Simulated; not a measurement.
# Second-order optical response of SrCaCl2F2 (model structure)

Aim: the second-order susceptibility of SrCaCl2F2 (model structure), which has no centre of inversion. The cell was made here by substitution or stacking, whether or not such a phase is known. It was built so: 1 of the 2 Sr atoms of the cell replaced by Ca in the P4/nmm structure of SrClF.

Calculated with an electronic-structure code; DFT, PBE, plane-wave PAW, default files, scalar-relativistic, independent-particle optical response without local fields.

## (1) Set-up

Symmetry: P4mm, No. 99, tetragonal system. Conventional cell: a = 4.026 Å, b = 4.026 Å, c = 6.790 Å, α = 90.00°, β = 90.00°, γ = 90.00°. Nearest to Sr lie 4 F at 2.43 Å and 6 Cl at 3.00 to 3.79 Å. Nearest to Ca lie 4 F at 2.43 Å and 5 Cl at 3.00 to 3.04 Å. Nearest to Cl lie 1 Ca at 3.00 Å and 4 Sr at 3.04 Å. Nearest to Cl lie 2 Sr at 3.00 to 3.79 Å and 4 Ca at 3.04 Å. F has 2 Sr at 2.43 Å and 2 Ca at 2.43 Å nearest. 1 of the 2 Sr atoms of the cell replaced by Ca in the P4/nmm structure of SrClF. Farther neighbours and most contacts between anions are not listed.

## (2) Relaxation

Spectra hang on bond lengths, so the cell is first brought to its minimum.

This step: DFT, PBE, plane-wave PAW, default files, scalar-relativistic, relaxation.

input.yaml

```yaml
crystal:
  lattice:
    - [4.02624903, 0.0, 0.0]
    - [0.0, 4.02624903, 0.0]
    - [0.0, 0.0, 6.78984903]
  atoms:
    - { symbol: Sr, position: [0.5, 0.0, 0.2015] }
    - { symbol: Ca, position: [0.0, 0.5, 0.7985] }
    - { symbol: Cl, position: [0.0, 0.5, 0.3571] }
    - { symbol: Cl, position: [0.5, 0.0, 0.6429] }
    - { symbol: F, position: [0.5, 0.5, 0.0] }
    - { symbol: F, position: [0.0, 0.0, 0.0] }
kpoints:
  mp_grid: { grid: [6, 6, 4] }
scf:
  occupations: { method: fermi_dirac, width: 0.05 }
hamiltonian:
  xc: pbe
  pseudopotentials: { kind: paw }
output:
  forces: true
  stress: true
relax:
  f_tol: 0.02
  max_steps: 50
  cell: {}
```

Run with:

```
$ dft run input.yaml --threads 2 --pin off --max-ram 5120MiB --backend cpu --events-out ev --progress --plain --runs-dir out
```

Numbers of over 12 decimals in the logs are rounded to 6 here.

The program printed:

```text
Engine: dft, aarch64-unknown-linux-gnu
Pseudopotentials: kind: paw
Pseudopotential: Sr, paw, valence charge 10, recommended cutoff 420 eV (normal), Sr.paw
Pseudopotential: Ca, paw, valence charge 10, recommended cutoff 420 eV (normal), Ca.paw
Pseudopotential: Cl, paw, valence charge 7, recommended cutoff 420 eV (normal), Cl.paw
[...]
cell:  # Å, volume = 114.3713 Å³
    - [4.044520, 0, 0]
    - [0, 4.044520, 0.0]
    - [0, 0.0, 6.991703]
  atoms:
    - { symbol: Sr, position: [0.5, 0, 0.202811] }
    - { symbol: Ca, position: [0, 0.5, 0.809286] }
    - { symbol: Cl, position: [0, 0.5, 0.359871] }
    - { symbol: Cl, position: [0.5, 0, 0.647142] }
    - { symbol: F, position: [0.5, 0.5, -0.0095545] }
    - { symbol: F, position: [0, 0.0, -0.0095545] }
[key lines of the parts left out:]
SCF converged after 5 iterations
Free energy (F): -9150.417292 eV
Fermi energy:    7.321368 eV
P = ⅓ Tr σ = -0.0055 GPa (-0.055 kbar)
```

Wall time 44 s (2 threads of Arm Neoverse V1, shared host); peak memory 0.39 GiB; 86 s of CPU time.

Step by step:

| step | energy less that of the first step (eV) | largest force component (eV/Å) | pressure (GPa) | volume (Å³) |
| --- | --- | --- | --- | --- |
| 1 | 0.0000 | 0.5696 | 2.16 | 110.07 |
| 2 | -0.0292 | 0.3904 | -0.74 | 115.55 |
| 3 | -0.0737 | 0.0998 | -0.14 | 114.08 |
| 4 | -0.0791 | 0.0557 | -0.03 | 114.05 |
| 5 | -0.0797 | 0.0466 | 0.04 | 113.87 |
| 6 | -0.0797 | 0.0039 | 0.00 | 114.04 |
| 7* | -0.0869 | 0.0038 | 0.12 | 114.04 |
| 8 | -0.0866 | 0.0076 | -0.02 | 114.38 |
| 9 | -0.0867 | 0.0035 | -0.01 | 114.37 |
| 10* | -0.0871 | 0.0035 | -0.01 | 114.37 |

Relaxation steps marked * repeat the geometry before them on a plane-wave basis chosen anew for their cell, so energy and pressure can jump there.

The run keeps the 8 symmetry operations that it works with, so distortions that break them were not tested.

| conventional cell, symmetrised | before | after | change |
| --- | --- | --- | --- |
| a (Å) | 4.026 | 4.045 | +0.5 % |
| b (Å) | 4.026 | 4.045 | +0.5 % |
| c (Å) | 6.790 | 6.992 | +3.0 % |
| volume (Å³/atom) | 18.34 | 19.06 | +3.9 % |

The atoms that moved most (Å, as changes of fractional coordinates times the final cell):

| atom | dx | dy | dz | length |
| --- | --- | --- | --- | --- |
| Ca2 | 0.000 | 0.000 | 0.075 | 0.075 |
| F5 | 0.000 | 0.000 | -0.067 | 0.067 |
| F6 | 0.000 | 0.000 | -0.067 | 0.067 |
| Cl4 | 0.000 | 0.000 | 0.030 | 0.030 |
| Cl3 | 0.000 | 0.000 | 0.019 | 0.019 |
| Sr1 | 0.000 | 0.000 | 0.009 | 0.009 |

Final coordinates:

```xyz
6
Lattice="4.0445 0.0000 0.0000 0.0000 4.0445 0.0000 0.0000 0.0000 6.9917" Properties=species:S:1:pos:R:3 pbc="T T T"
Sr    2.0223    0.0000    1.4180
Ca    0.0000    2.0223    5.6583
Cl    0.0000    2.0223    2.5161
Cl    2.0223    0.0000    4.5246
F     2.0223    2.0223   -0.0668
F     0.0000    0.0000   -0.0668
```

The relaxation ends with a largest force component of 0.0035 eV/Å and a pressure of -0.01 GPa.

## (3) Ground state and bands

The self-consistent density comes first; it also tells whether there is a gap, which decides the occupations and the need for a Drude term.

This step: DFT, PBE, plane-wave PAW, default files, scalar-relativistic, ground state.

input.yaml

```yaml
crystal:
  lattice:
    - [4.0445204947, 0.0, 0.0]
    - [0.0, 4.0445204947, 0.0]
    - [0.0, 0.0, 6.9917026436]
  atoms:
    - { symbol: Sr, position: [0.5, 0.0, 0.2028105224] }
    - { symbol: Ca, position: [0.0, 0.5, 0.8092856245] }
    - { symbol: Cl, position: [0.0, 0.5, 0.3598707279] }
    - { symbol: Cl, position: [0.5, 0.0, 0.6471421339] }
    - { symbol: F, position: [0.5, 0.5, -0.0095545043] }
    - { symbol: F, position: [0.0, 0.0, -0.0095545043] }
kpoints:
  mp_grid: { grid: [6, 6, 3] }
  band_path:
    path:
      - [[0.0, 0.0, 0.0], [0.0, 0.5, 0.0], [0.5, 0.5, 0.0], [0.0, 0.0, 0.0], [0.0, 0.0, 0.5], [0.0, 0.5, 0.5], [0.5, 0.5, 0.5], [0.0, 0.0, 0.5]]
      - [[0.0, 0.5, 0.0], [0.0, 0.5, 0.5]]
      - [[0.5, 0.5, 0.0], [0.5, 0.5, 0.5]]
    npoints: 7
scf:
  occupations: { method: fermi_dirac, width: 0.05 }
  n_extra_bands: 10
hamiltonian:
  xc: pbe
  pseudopotentials: { kind: paw }
output:
  forces: true
  stress: true
  populations: true
  write_bands: true
  write_density: true
  write_potential: true
  elf: true
  volumetric_format: npy
```

The program printed:

```text
[...]
Crystal: 6 atoms, lattice volume = 114.371 Å³
Basis set: ecut = 420 eV, 2255 PW (Γ), exchange–correlation on 60×60×96 points (8 copies of the dense FFT grid, shifted against one another)
Bands: 34, of which v1, the nominal top of the filled ones, is band 24 counted from 1 (23 counted from 0)
[...]
k-points: 20 of 108 (time reversal used)
[...]
SCF 1 converged in 7 iterations: F = -9150.417286 eV  dr2 = 4.01e-8
[...]
SCF converged after 7 iterations
Free energy (F): -9150.417286 eV
[...]
Fermi energy:    7.315573 eV
[...]
```

The job ended after 11 s (2 threads; peak memory 0.43 GiB; 22 s of CPU time).

This step gave:

```
free energy                  : -9150.4173 eV
Fermi energy                 : 7.316 eV
gap by band count            : 5.748 eV
electrons                    : 48
symmetry operations          : 8
pressure                     : -0.005249 GPa
gap on the k-mesh            : 5.748 eV
volume                       : 114.4 Å³
gap on the path              : 5.748 eV
least direct gap on the path : 5.748 eV
```

There is a gap, 5.75 eV on the path. The cell is left with a pressure of 0.0 GPa after its relaxation.

## (4) Spectrum

With the density converged, the vertical transitions are summed over the zone.

This step: DFT, PBE, plane-wave PAW, default files, scalar-relativistic, independent-particle optical response without local fields.

input.yaml, the sections that differ from step 3:

```yaml
kpoints:
  mp_grid: { grid: [6, 6, 3] }
scf:
  occupations: { method: fixed }
output:
  optics:
    e_range: [0, 30]
    de: 0.05
    sigma: 0.1
    nscf_kmesh: { grid: [6, 6, 4] }
    bands: auto
# crystal, hamiltonian: as in step 3
```

The program printed:

```text
[...]
Crystal: 6 atoms, lattice volume = 114.371 Å³
Basis set: ecut = 420 eV, 2255 PW (Γ)
Bands: 30, of which v1, the nominal top of the filled ones, is band 24 counted from 1 (23 counted from 0)
Symmetry: 8 space group operations
[...]
k-points: 20 of 108 (time reversal used)
[...]
SCF iter   1: F=—  HF=-9150.411984 eV  |F-HF|=—  |Δ(HF+E_count)|=         —  Δρ=7.50e-4  dr2=9.95e-4  ethr=1.77e-3  ⟨swp⟩=7.0  Hψ=2498  notcnv=0  defer=68
[...]
SCF iter  10: F=-9150.417330 eV  HF=-9150.417330 eV  |F-HF|=1.82e-12  |Δ(HF+E_count)|=  1.64e-11  Δρ=2.57e-8  dr2=7.63e-13  ethr=1.00e-12  ⟨swp⟩=12.4  Hψ=2995  notcnv=0
SCF 1 converged in 10 iterations: F = -9150.417330 eV  dr2 = 7.63e-13
[...]
NSCF: frozen V_eff on 30 k-points
output.optics: what the bands over the 113 summed would add to eps1, eps2 and the energy-loss function is held between a lower and an upper bound (6 Lanczos steps). eps1, eps2 and their loss function (loss_summed_bands) are given on every row as the summed bands alone make them. Along an axis, on a row where the two bounds hold the loss function to about 1 % of the greater of itself and 0.5 % of |1/eps|, its cell (loss_completed) is given, with the completed eps1 and eps2 that it is formed of (a cell that is left empty reads nan in the table and null in the record). The two bounds hold it so along every axis on all 601 rows up to 30.000 eV. [rest of the remark cut]
SCF converged after 10 iterations
Free energy (F): -9150.417330 eV
[...]
Internal energy: -9150.417330 eV  (E = F + TS)
E sigma→0 (E₀):  -9150.417330 eV
Fermi energy:    4.364148 eV
[...]
--- Band table (eV; the first three rows and the last of 20) ---
  k-point 0: bands = [... 20 lower, 3.3938, 4.3394, 4.3641, 4.3641, 10.1119, 10.3075, 11.1801, 11.3984, ... 2 higher]
  k-point 1: bands = [... 20 lower, 3.4673, 3.9799, 4.3368, 4.3368, 10.4111, 10.9997, 11.2587, 11.4277, ... 2 higher]
  k-point 2: bands = [... 20 lower, 3.4202, 4.0843, 4.2796, 4.3282, 10.5609, 10.7966, 11.2862, 11.5058, ... 2 higher]
  k-point 19: bands = [... 20 lower, 3.4995, 3.8724, 3.8724, 3.9372, 11.6238, 11.8222, 11.8905, 11.8905, ... 2 higher]
```

The job ended after 2.7 min (2 threads; peak memory 1.4 GiB).

In the SCF lines HF is the Harris–Foulkes energy and dr2 the Hartree energy of the density residual, in eV; the loop may stop once dr2 is under the threshold and the program's other checks hold. Hψ counts applications of the Hamiltonian.

Read-outs, printed or worked out from the files:

| Quantity | Value |
| --- | --- |
| electronic dielectric constant ε∞, mean over x, y and z (by symmetry where fewer were run) | 3.169 |
| absorption onset, first axis (α over 10⁴ cm⁻¹, or the direct gap if that lies higher) | 5.925 eV |
| main peak of Im epsilon, first axis | 7.155 eV |
| least direct gap on the mesh | 5.748 eV |
| bands summed | 113 |
| spectra valid up to | 42.10 eV |
| program's estimate of the k-sum error in Im epsilon | 0.04 % |
| electrons in the f-sum | 35.03 |

The Im ε has structure finer than the step of the table below, so its rows give means over 1 eV, whole bins alone (the curve runs from 0 to 30 eV). Peaks (eV: height): E ∥ x or y 7.2: 6.10, 8.0: 5.30, 9.4: 4.59, 12.9: 2.96, 22.4: 2.62, 26.4: 2.50; E ∥ z 7.2: 4.94, 8.1: 5.93, 9.9: 3.86, 11.8: 3.34, 12.9: 4.51, 21.9: 2.23, 26.0: 2.37.

Im ε against photon energy; means over each step:

| photon energy (eV) | E ∥ x or y | E ∥ z |
| --- | --- | --- |
| 5 | 0 | 0 |
| 6 | 0.250 | 0.181 |
| 7 | 3.91 | 2.66 |
| 8 | 4.52 | 5.06 |
| 9 | 4.27 | 3.58 |
| 10 | 3.44 | 3.15 |
| 11 | 2.15 | 2.46 |
| 12 | 2.23 | 2.48 |
| 13 | 2.30 | 2.79 |
| 14 | 1.50 | 1.95 |
| 15 | 1.34 | 1.18 |
| 16 | 1.18 | 0.945 |
| 17 | 0.766 | 0.941 |
| 18 | 0.580 | 0.579 |
| 19 | 0.464 | 0.426 |
| 20 | 0.571 | 0.410 |
| 21 | 1.14 | 0.748 |
| 22 | 1.80 | 1.69 |
| 23 | 1.57 | 1.74 |
| 24 | 0.962 | 0.986 |
| 25 | 0.484 | 0.603 |
| 26 | 1.51 | 1.85 |
| 27 | 1.74 | 1.55 |
| 28 | 0.523 | 0.515 |
| 29 | 0.365 | 0.363 |

## (5) Second-order susceptibility

The static χ(2) follows from first-order wave functions by the 2n+1 theorem, local fields included.

This step: DFT, PBE, plane-wave PAW, default files, scalar-relativistic, static second-order response by perturbation theory.

input.yaml: that of step 4 with these lines changed.

```diff
@@ -19,8 +19,3 @@
   pseudopotentials: { kind: paw }
-output:
-  optics:
-    e_range: [0, 30]
-    de: 0.05
-    sigma: 0.1
-    nscf_kmesh: { grid: [6, 6, 4] }
-    bands: auto
+dielectric:
+  raman: true
```

The program printed:

```text
[...]
Crystal: 6 atoms, lattice volume = 114.371 Å³
Basis set: ecut = 420 eV, 2255 PW (Γ), exchange–correlation on 60×60×96 points (8 copies of the dense FFT grid, shifted against one another)
Bands: 30, of which v1, the nominal top of the filled ones, is band 24 counted from 1 (23 counted from 0)
[...]
k-points: 40 of 108 (irreducible under 2 space group operations, time reversal used)
[...]
SCF 1 converged in 9 iterations: F = -9150.417286 eV  dr2 = 1.55e-11
[...]
DFPT response loops at Γ: preconditioner auto → none (the input reference at scf.mixing.eps_inf says where Resta's filter doesn't serve); β = 0.50; Broyden in place of MSR1
[...]
Bands: 25, of which v1, the nominal top of the filled ones, is band 24 counted from 1 (23 counted from 0)
k-points: 12 of 144 (time reversal used)
[...]
SCF 1 converged in 6 iterations: F = -9150.396961 eV  dr2 = 1.64e-11
[...]
SCF converged after 9 iterations
Free energy (F): -9150.417286 eV
[...]
Fermi energy:    4.364120 eV
[...]
ε∞ (high-frequency dielectric tensor):
[...]
solved inside a basis spanned on kpoints, on 6×6×4 k-points: ε∞ is read to err by 7.0e-3, Z* by 1.3e-2 e (field_mesh: kpoints solves on kpoints); Z* is corrected for what the basis lacks
[...]
```

Wall time 3.6 min (2 threads); peak memory 0.98 GiB.

This step gave:

* largest chi(2) component at low energy: 0.6458 pm/V

Static second-order susceptibility; symmetry ties some of these components together. Chi2, by row:

| component | χ(2) (pm/V) | d (pm/V) |
| --- | --- | --- |
| xxz | -0.23 | -0.11 |
| yyz | -0.23 | -0.11 |
| zzz | -0.65 | -0.32 |

## (6) Summary of results

- gap on the path: 5.75 eV
- least direct gap on the path: 5.75 eV
- electronic dielectric constant ε∞, mean over x, y and z (by symmetry where fewer were run) (independent particles): 3.17
- absorption onset, first axis (α over 10⁴ cm⁻¹, or the direct gap if that lies higher): 5.92 eV
- main peak of Im epsilon, first axis: 7.16 eV
- largest chi(2) component at low energy (second-order susceptibility): 0.646 pm/V

The largest component at low energy is 0.646 pm/V. In the base spectrum excitons and phonon-assisted transitions are missing, and so are local fields; PBE gaps are as a rule too small, which pulls the onset down and ε∞ up. In the base run ε includes the program's bounded estimate of what the bands above those summed add.

[Logs are printed without paths, hosts, clocks, repeated set-up lines and the standing remarks that a program may print on its own settings, such as how far it seeks lower states.]

[Hosts, paths, dates, database ids (printed as entryN), source tags and the programs' standing remarks are cut or masked in the printed files.]
